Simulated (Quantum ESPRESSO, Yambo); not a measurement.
# ZrS2 (P-3m1): G0W0 on several meshes in Yambo, part 2 of 2

Wanted: mesh dependence of G0W0 for ZrS2 (P-3m1).

Quantum ESPRESSO 7.5 and Yambo 5.3.0; PBE and many-body steps on it, plane waves. Known limits of the many-body steps: not at the basis limit; no spin-orbit coupling; coarse k mesh.

So far. Step 4 (6×6×4): The gap on the mesh goes from 1.07 eV to 2.13 eV, a correction of +1.06 eV. Step 5 (Empty states on the mesh, 3×3×2 mesh, 133 bands): On this mesh the gap is 1.273 eV.

**6. Conversion and set-up**

This step: Yambo 5.3.0; conversion and set-up on PBE, plane waves, norm-conserving pseudopotentials.

Launch:

```
> (cd o/x.save; p2y > p2y.log; mv SAVE ../..); yambo > setup.log
```

Log:

```text
 Yambo, version 5.3.0

 [02] CORE Variables Setup
 =========================

  [02.01] Unit cells
  ==================

  Cell kind             :  HCP
  Atoms in the cell     :  Zr  S
  number of Zr atoms    :  1
  number of S  atoms    :  2

  List of atomic masses
  Mass of Zr    :  91.22400
  Mass of S     :  32.06000

  List of atomic coordinates    : [cc]
  Zr1       :  0.000000  0.000000  0.000000  order 1
  S1       :  3.487851  2.013712  8.700005  order 2
  S2       : -0.34879E-09   4.0274       2.7160      order 3

[...]
IBZ Q-points                                      :   6
 BZ  Q-points                                      :  18

 K/Q-points units:
 rlu = crystal or reduced units; cc = cartesian coordinates; iku = interal k-units

 Q [1]          [rlu]:  0.000000  0.000000  0.000000
 Q [2]          [rlu]:  0.000000  0.000000 -0.500000
 Q [3]          [rlu]: -0.18989E-17  0.33333       0.0000
 Q [4]          [rlu]: -0.18989E-17  0.33333     -0.50000
 Q [5]          [rlu]:  0.333333  0.333333  0.000000
 Q [6]          [rlu]:  0.333333  0.333333 -0.500000

  [03.01] X indexes
  =================

   [03.01.01] Sigma indexes
   ========================

 [06] Game Over & Game summary
```

**7. 3×3×2**

This step: G0W0 on PBE, plane waves, norm-conserving pseudopotentials.

gw11.in reads:

```
HF_and_locXC
gw0
dyson
ppa
em1d
rim_cut
RandQpts= 1000000
RandGvec= 1 RL
EXXRLvcs= 58 Ry
VXCRLvcs= 232 Ry
Chimod= "HARTREE"
% BndsRnXp
 1 | 133 |
%
NGsBlkXp= 10 Ry
% LongDrXp
 1 | 1 | 1 |
%
% GbndRnge
 1 | 133 |
%
DysSolver= "n"
ExtendOut
PPAPntXp= 27.21138 eV
% QPkrange
 1 | 1 | 11 | 14 |
 4 | 4 | 11 | 14 |
%
```

Launch:

```
> OMP_NUM_THREADS=1 mpirun -n 4 yambo -F gw11.in -J gw11 -C gw11 > gw11.log
```

Log:

```text
 Yambo, version 5.3.0

 [02] CORE Variables Setup
 =========================

  [... cell, symmetries and grids as in the set-up ...]

  [02.05] Energies & Occupations
  ==============================

  [X] === General ===
  [X] Electronic Temperature                        :  0.000000  0.000000 [eV K]
  [X] Bosonic    Temperature                        :  0.000000  0.000000 [eV K]
  [X] Finite Temperature mode                       : no
  [X] El. density                                   :  0.33666E+24 [cm-3]
  [X] Fermi Level                                   :  6.440968 [eV]

  [X] === Gaps and Widths ===
  [X] Conduction Band Min                           :  1.272944 [eV]
  [X] Valence Band Max                              :  0.000000 [eV]
  [X] Filled Bands                                  :  12
  [X] Empty Bands                                   :   13  133
  [X] Direct Gap                                    :  1.627830 [eV]
  [X] Direct Gap localized at k                     :  1
  [X] Indirect Gap                                  :  1.272944 [eV]
  [X] Indirect Gap between kpts                     :   1   4
  [X] Last valence band width                       :  1.702108 [eV]
  [X] 1st conduction band width                     :  1.059961 [eV]

 [03] Transferred momenta grid and indexing
 ==========================================

 IBZ Q-points                                      :   6
 BZ  Q-points                                      :  18

 K/Q-points units:
 rlu = crystal or reduced units; cc = cartesian coordinates; iku = interal k-units

 Q [1]          [rlu]:  0.000000  0.000000  0.000000
 Q [2]          [rlu]:  0.000000  0.000000 -0.500000
 Q [3]          [rlu]: -0.18989E-17  0.33333       0.0000
[...]
NLCC RL compoments                               :  28651
  PP Number of Atomic Species                      :  2
  NLCC RL compoments                               :  28651

 [xc] E_xc :  -10.45039 [Ha]
      E_xc :  -20.90077 [Ry]

  Local XC kind (lXC) : Perdew, Burke & Ernzerhof(X)+Perdew, Burke & Ernzerhof(C)
  Non-Local XC kind (nlXC) : Hartree-Fock

  Corrections @ K [1] :  [eV]
 <11|nlXC|11> = -16.15010  0.34336E-17 <11|lXC|11> = -13.60893 -0.18882E-15
 <12|nlXC|12> = -15.61373 -0.62160E-17 <12|lXC|12> = -13.26996  0.000000
 <13|nlXC|13> = -8.244638 -0.84842E-18 <13|lXC|13> = -13.97285 -0.37763E-15
[...]
Corrections @ K [4] :  [eV]
[...]
<13|nlXC|13> = -7.969478  0.54794E-17 <13|lXC|13> = -12.94454 -0.38353E-16
 <14|nlXC|14> = -8.573154  0.20724E-17 <14|lXC|14> = -14.83245 -0.18882E-15

 [08] Dyson equation: Newton solver
 ==================================

  [08.01] G0W0 (W PPA)
  ====================

  [  GW  ] Bands range     :    1  133
  [GW/PPA] G damping       :  0.100000 [eV]

  QP @ state[ 1 ] K range:  1  1
  QP @ state[ 1 ] b range:  11  14
  QP @ state[ 2 ] K range:   4   4
  QP @ state[ 2 ] b range:  11  14

   Sc/G bands                                       :    1  133
   Sc/G damping                                     :  0.100000 ev
   Sc bands terminator                              : no
   Sx RL components                                 :   3657

   QP @ state[ 1 ] K range                          :  1  1
   QP @ state[ 1 ] b range                          :  11  14
   QP @ state[ 2 ] K range                          :   4   4
   QP @ state[ 2 ] b range                          :  11  14
   GF energies kind                                 : Perdew, Burke & Ernzerhof(X)+Perdew, Burke & Ernzerhof(C)
   GF WF`s kind                                     : Perdew, Burke & Ernzerhof(X)+Perdew, Burke & Ernzerhof(C)
   Xs energies kind                                 : Perdew, Burke & Ernzerhof(X)+Perdew, Burke & Ernzerhof(C)
   Xs WF`s kind                                     : Perdew, Burke & Ernzerhof(X)+Perdew, Burke & Ernzerhof(C)

 [11] Game Over & Game summary
```

This step gave:

| Quantity | Value |
| --- | --- |
| G0W0 gap on the points computed | 2.295 eV |
| starting gap on the mesh | 1.273 eV |
| k of the valence top | 0, 0, 0 |
| k of the conduction bottom | 0, 0.3333, -0.5 |
| least direct G0W0 gap on the computed points | 2.846 eV |
| Z at the valence top | 0.7736 |
| Z at the conduction bottom | 0.7887 |

Against G0W0 in Yambo (6×6×4 mesh, 133 bands, screening to 136.1 eV, Godby-Needs plasmon pole), the gap moves by +0.165 eV.

**8. The runs together**

```tsv
run	mesh	bands	screening cutoff (eV)	DFT gap (eV)	gap on the mesh (eV)	direct (eV)
6×6×4	6×6×4	133	136.1	1.069	2.129	2.881
3×3×2	3×3×2	133	136.1	1.273	2.295	2.846
```

**9. Summary of results**

| Property | Result |
| --- | --- |
| 6×6×4 | 2.129 eV |
| 3×3×2 | 2.295 eV |
| known limits | not at the basis limit; no spin-orbit coupling; coarse k mesh |

What this shows: 3×3×2: +0.165 eV against 6×6×4, +0.204 eV of it in the start. Bands and cutoff are finite, so the gap is not at the basis limit. The miss can reach some tenths of an eV and take either sign; the mesh is an error of its own. In the G0W0 runs levels were corrected at 2 k points alone, so a gap called «on the mesh» is the least over those, and an edge elsewhere would be missed. The many-body steps are scalar-relativistic: spin-orbit coupling is not in them.

[Paths, hosts, dates, memory and timing lines, banners, echoed tables and standing remarks are left out of the program output.]

[Logs are printed without paths, hosts, clocks, repeated set-up lines and the standing remarks that a program may print on its own settings, such as how far it seeks lower states.]

[Runs of the session that timed out or met a known fault of the program may be left out.]

[Hosts, paths, dates, database ids (printed as entryN), source tags and the programs' standing remarks are cut or masked in the printed files.]
